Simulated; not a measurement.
# Reading EPR parameters

A crystal has the composition MSnB2O6, where M is a 3d element. A calculation (PBE+U, spin-orbit coupling in second variation) gives:

* S: 5/2
* g: 2.0021 (mean; the three values lie within 0.0002)
* D, with anisotropic exchange: -137 MHz
* moment in its sphere: 4.32 μB

**Question.** Which ion is it, and why?

The crystal is MnSnB2O6 (Tusionite), space group R-3. The spin sits on Mn, with 6 O at 2.22 Å round it. With the usual charges of the other elements M must be +2. The high-spin ion of that charge with S = 5/2 in this row is Mn²⁺ high-spin d⁵. Low-spin ions are left aside. The shift from the free-electron value is small, as for a half-filled shell without orbital momentum.

Cost of the run (SCF, magnetic anisotropy and fields at the nuclei, PBE+U, spin-polarised, MnSnB2O6, 10 atoms, k-mesh 5×5×5, cutoff 420 eV): 89 s of wall time on 2 threads of Arm Neoverse V2, shared host.

[Hosts, paths, dates, database ids (printed as entryN), source tags and the programs' standing remarks are cut or masked in the printed files.]
